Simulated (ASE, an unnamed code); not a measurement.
## Atom list for Priceite (P2_1/c), Ca2B5H7O13 (108 atoms)

Calculated values (unnamed code, Kohn-Sham DFT, RPBE+D3(BJ), PAW (set soft_2), plane waves; cutoff 420 eV, k-mesh 1×2×1, fixed occupations) for step 2 of a relaxation.

Cell vectors (Å):

```
11.569 -0.008 0.046
-0.005 6.933 -0.008
-4.290 -0.010 11.419
```

Positions (Å):

```
1 Ca -2.389 5.243 6.646
2 Ca 7.502 1.741 10.504
3 Ca 9.658 1.684 4.796
4 Ca -0.235 5.151 0.937
5 Ca 1.894 1.734 4.314
6 Ca 7.536 5.180 1.453
7 Ca 5.399 5.178 7.147
8 Ca -0.264 1.734 10.021
9 B 1.371 5.222 4.083
10 B 8.041 1.706 1.660
11 B 5.891 1.710 7.369
12 B -0.796 5.176 9.806
13 B -1.182 5.050 3.752
14 B 10.589 1.574 2.018
15 B 8.461 1.860 7.702
16 B -3.343 5.321 9.460
17 B 0.056 3.687 5.501
18 B 9.394 0.188 0.264
19 B 7.247 3.237 5.955
20 B -2.104 6.694 11.199
21 B 0.797 1.924 7.164
22 B 4.295 5.364 9.985
23 B 6.451 5.013 4.299
24 B 2.966 1.547 1.459
25 B 0.419 4.306 7.903
26 B 4.720 0.806 9.259
27 B 6.854 2.621 3.554
28 B 2.569 6.097 2.189
29 H 2.886 1.518 7.316
30 H 2.236 4.940 9.835
31 H 4.403 5.425 4.134
32 H 5.050 1.940 1.594
33 H 0.609 6.869 8.020
34 H 4.468 3.403 9.168
35 H 6.660 0.039 3.467
36 H 2.799 3.517 2.292
37 H 0.889 6.383 5.686
38 H 8.486 2.883 0.040
39 H 6.370 0.507 5.784
40 H -1.239 4.006 11.423
41 H 8.767 6.129 4.243
42 H 0.656 2.653 1.482
43 H -1.489 0.787 7.213
44 H 6.605 4.230 9.951
45 H 9.457 3.735 2.655
46 H -0.008 0.286 3.104
47 H -2.152 3.171 8.798
48 H 7.292 6.646 8.353
49 H 4.642 1.743 5.136
50 H 4.780 5.234 0.600
51 H 2.664 5.120 6.285
52 H 2.527 1.702 10.833
53 H 4.419 3.274 4.620
54 H 5.002 6.744 1.149
55 H 2.869 3.641 6.789
56 H 2.251 0.176 10.343
57 O 4.192 2.352 4.556
58 O 5.247 5.830 1.180
59 O 3.103 4.564 6.933
60 O 2.052 1.099 10.263
61 O 0.410 5.228 8.912
62 O 4.716 1.742 8.271
63 O 6.853 1.673 2.564
64 O 2.583 5.157 3.216
65 O 1.587 6.361 5.019
66 O 7.836 2.893 0.740
67 O 5.673 0.555 6.434
68 O -0.558 4.032 10.747
69 O 1.293 3.928 4.803
70 O 8.120 0.463 0.978
71 O 5.978 2.986 6.676
72 O -0.874 6.455 10.501
73 O 0.161 5.445 3.280
74 O 9.271 1.982 2.485
75 O 7.117 1.451 8.188
76 O -2.003 4.928 8.993
77 O 9.708 6.217 4.511
78 O -0.283 2.751 1.239
79 O -2.432 0.730 6.951
80 O 7.545 4.165 10.198
81 O 9.585 4.695 2.618
82 O -0.145 1.241 3.144
83 O -2.297 2.211 8.864
84 O 7.435 5.680 8.307
85 O -1.157 3.909 4.688
86 O 10.549 0.432 1.081
87 O 8.413 3.017 6.795
88 O -3.312 6.466 10.402
89 O -0.054 4.648 6.677
90 O 5.182 1.170 10.513
91 O 7.336 2.315 4.799
92 O 2.083 5.731 0.963
93 O 0.025 2.273 5.973
94 O 5.084 5.756 11.220
95 O 7.242 4.647 5.500
96 O 2.172 1.179 0.264
97 O 0.156 0.737 7.771
98 O 4.959 4.201 9.396
99 O 7.117 6.160 3.672
100 O 2.337 2.708 2.070
101 O 2.178 1.707 6.716
102 O 2.936 5.155 10.439
103 O 5.103 5.219 4.739
104 O 4.339 1.753 0.996
105 O 0.755 2.980 8.211
106 O 4.384 6.442 8.952
107 O 6.507 3.939 3.254
108 O 2.925 0.470 2.496
```

**Question.** What force acts on each atom?

Columns: atom, fx, fy, fz (forces in eV/Å).

```
1 0.021 0.011 -0.172
2 0.080 0.085 0.330
3 0.064 -0.004 0.360
4 -0.065 -0.013 -0.217
5 0.044 0.081 0.099
6 -0.038 0.173 -0.205
7 0.013 -0.101 -0.068
8 0.100 -0.175 0.121
9 0.426 -0.906 0.228
10 -0.093 0.249 0.282
11 0.060 0.483 0.086
12 0.500 0.466 -0.096
13 0.345 0.158 0.570
14 0.030 0.233 -0.759
15 -0.444 -0.029 0.107
16 0.248 0.190 0.258
17 -0.058 -0.106 0.267
18 -1.202 1.124 -0.208
19 -0.989 0.192 0.224
20 -0.019 0.152 0.509
21 0.445 -0.271 0.404
22 0.295 0.406 0.245
23 0.485 -0.427 -0.325
24 0.295 -0.250 -0.065
25 0.246 -1.419 0.591
26 0.057 -0.482 0.629
27 -0.240 1.360 -0.195
28 0.177 0.481 0.621
29 0.790 -0.269 1.079
30 -0.787 -0.244 -0.980
31 -0.848 0.266 -1.027
32 0.796 0.270 1.033
33 0.460 -0.692 0.225
34 -0.162 -0.469 -0.169
35 -0.371 0.754 -0.254
36 0.408 0.684 0.240
37 -0.204 -0.102 0.249
38 0.647 -0.145 -0.562
39 0.640 0.130 -0.583
40 -0.437 0.119 0.401
41 -0.471 0.221 -0.257
42 0.661 0.180 0.344
43 0.583 -0.156 0.322
44 -0.764 -0.140 -0.389
45 -0.069 -1.040 -0.253
46 0.049 -1.122 0.228
47 0.001 0.864 0.312
48 0.028 0.701 -0.228
49 0.887 0.062 1.066
50 -0.861 0.052 -0.983
51 -0.547 0.089 -0.723
52 0.727 -0.180 0.964
53 0.782 0.782 0.780
54 -0.825 1.092 -0.758
55 -0.386 -0.511 -0.476
56 0.811 -1.043 0.819
57 -1.635 -0.874 -1.779
58 1.668 -1.182 1.673
59 0.795 0.429 1.149
60 -1.609 1.231 -1.742
61 -0.054 0.297 0.499
62 -0.164 0.505 -0.614
63 -0.038 -0.044 -0.167
64 -0.101 0.259 -0.173
65 0.290 0.172 -0.057
66 -0.713 -0.077 0.518
67 -0.703 -0.069 0.417
68 0.472 -0.069 -0.329
69 -0.207 0.482 -0.414
70 0.559 -0.333 -0.158
71 0.525 -0.201 0.054
72 -0.051 -0.308 -0.402
73 -0.401 0.192 -0.162
74 -0.030 0.066 0.004
75 0.384 -0.057 -0.218
76 -0.211 -0.162 -0.069
77 0.350 -0.304 -0.070
78 -0.611 -0.306 -0.011
79 -0.316 -0.124 -0.242
80 0.523 -0.116 0.274
81 -0.225 0.736 -0.100
82 0.048 0.786 -0.053
83 -0.032 -0.555 -0.343
84 -0.199 -0.428 0.113
85 0.185 0.161 -0.092
86 0.692 0.123 0.604
87 0.333 -0.047 0.159
88 -0.030 -0.164 -0.257
89 -0.222 0.147 -0.718
90 -0.003 -0.152 -0.071
91 0.272 -0.760 -0.073
92 -0.032 0.055 -0.284
93 -0.181 0.441 -0.406
94 -0.067 -1.095 -0.612
95 0.081 -0.025 0.141
96 -0.069 -0.171 -0.100
97 -0.880 0.792 -0.223
98 0.530 0.406 0.140
99 0.748 -0.487 0.238
100 -0.975 -0.475 -0.049
101 -0.664 0.408 -1.261
102 0.567 0.384 1.136
103 0.078 -0.235 1.342
104 -0.669 -0.387 -1.169
105 -0.219 0.806 -0.213
106 -0.089 -0.192 0.161
107 0.143 -0.809 0.075
108 -0.164 -0.483 -0.110
```

The r.m.s. force component is 0.542 eV/Å; the longest force, 2.67 eV/Å, acts on O60. The energy lies 88.3 meV/atom below that of the first step of this run.

Cost of the run (unnamed code, cell relaxation, RPBE+D3(BJ), Ca2B5H7O13, 108 atoms, k-mesh 1×2×1, cutoff 420 eV): 96 s of wall time on 4 threads of Intel Xeon Platinum 8488C (Sapphire Rapids), shared host.

[Logs are printed without paths, hosts, clocks, repeated set-up lines and the standing remarks that a program may print on its own settings, such as how far it seeks lower states.]

[Hosts, paths, dates, database ids (printed as entryN), source tags and the programs' standing remarks are cut or masked in the printed files.]
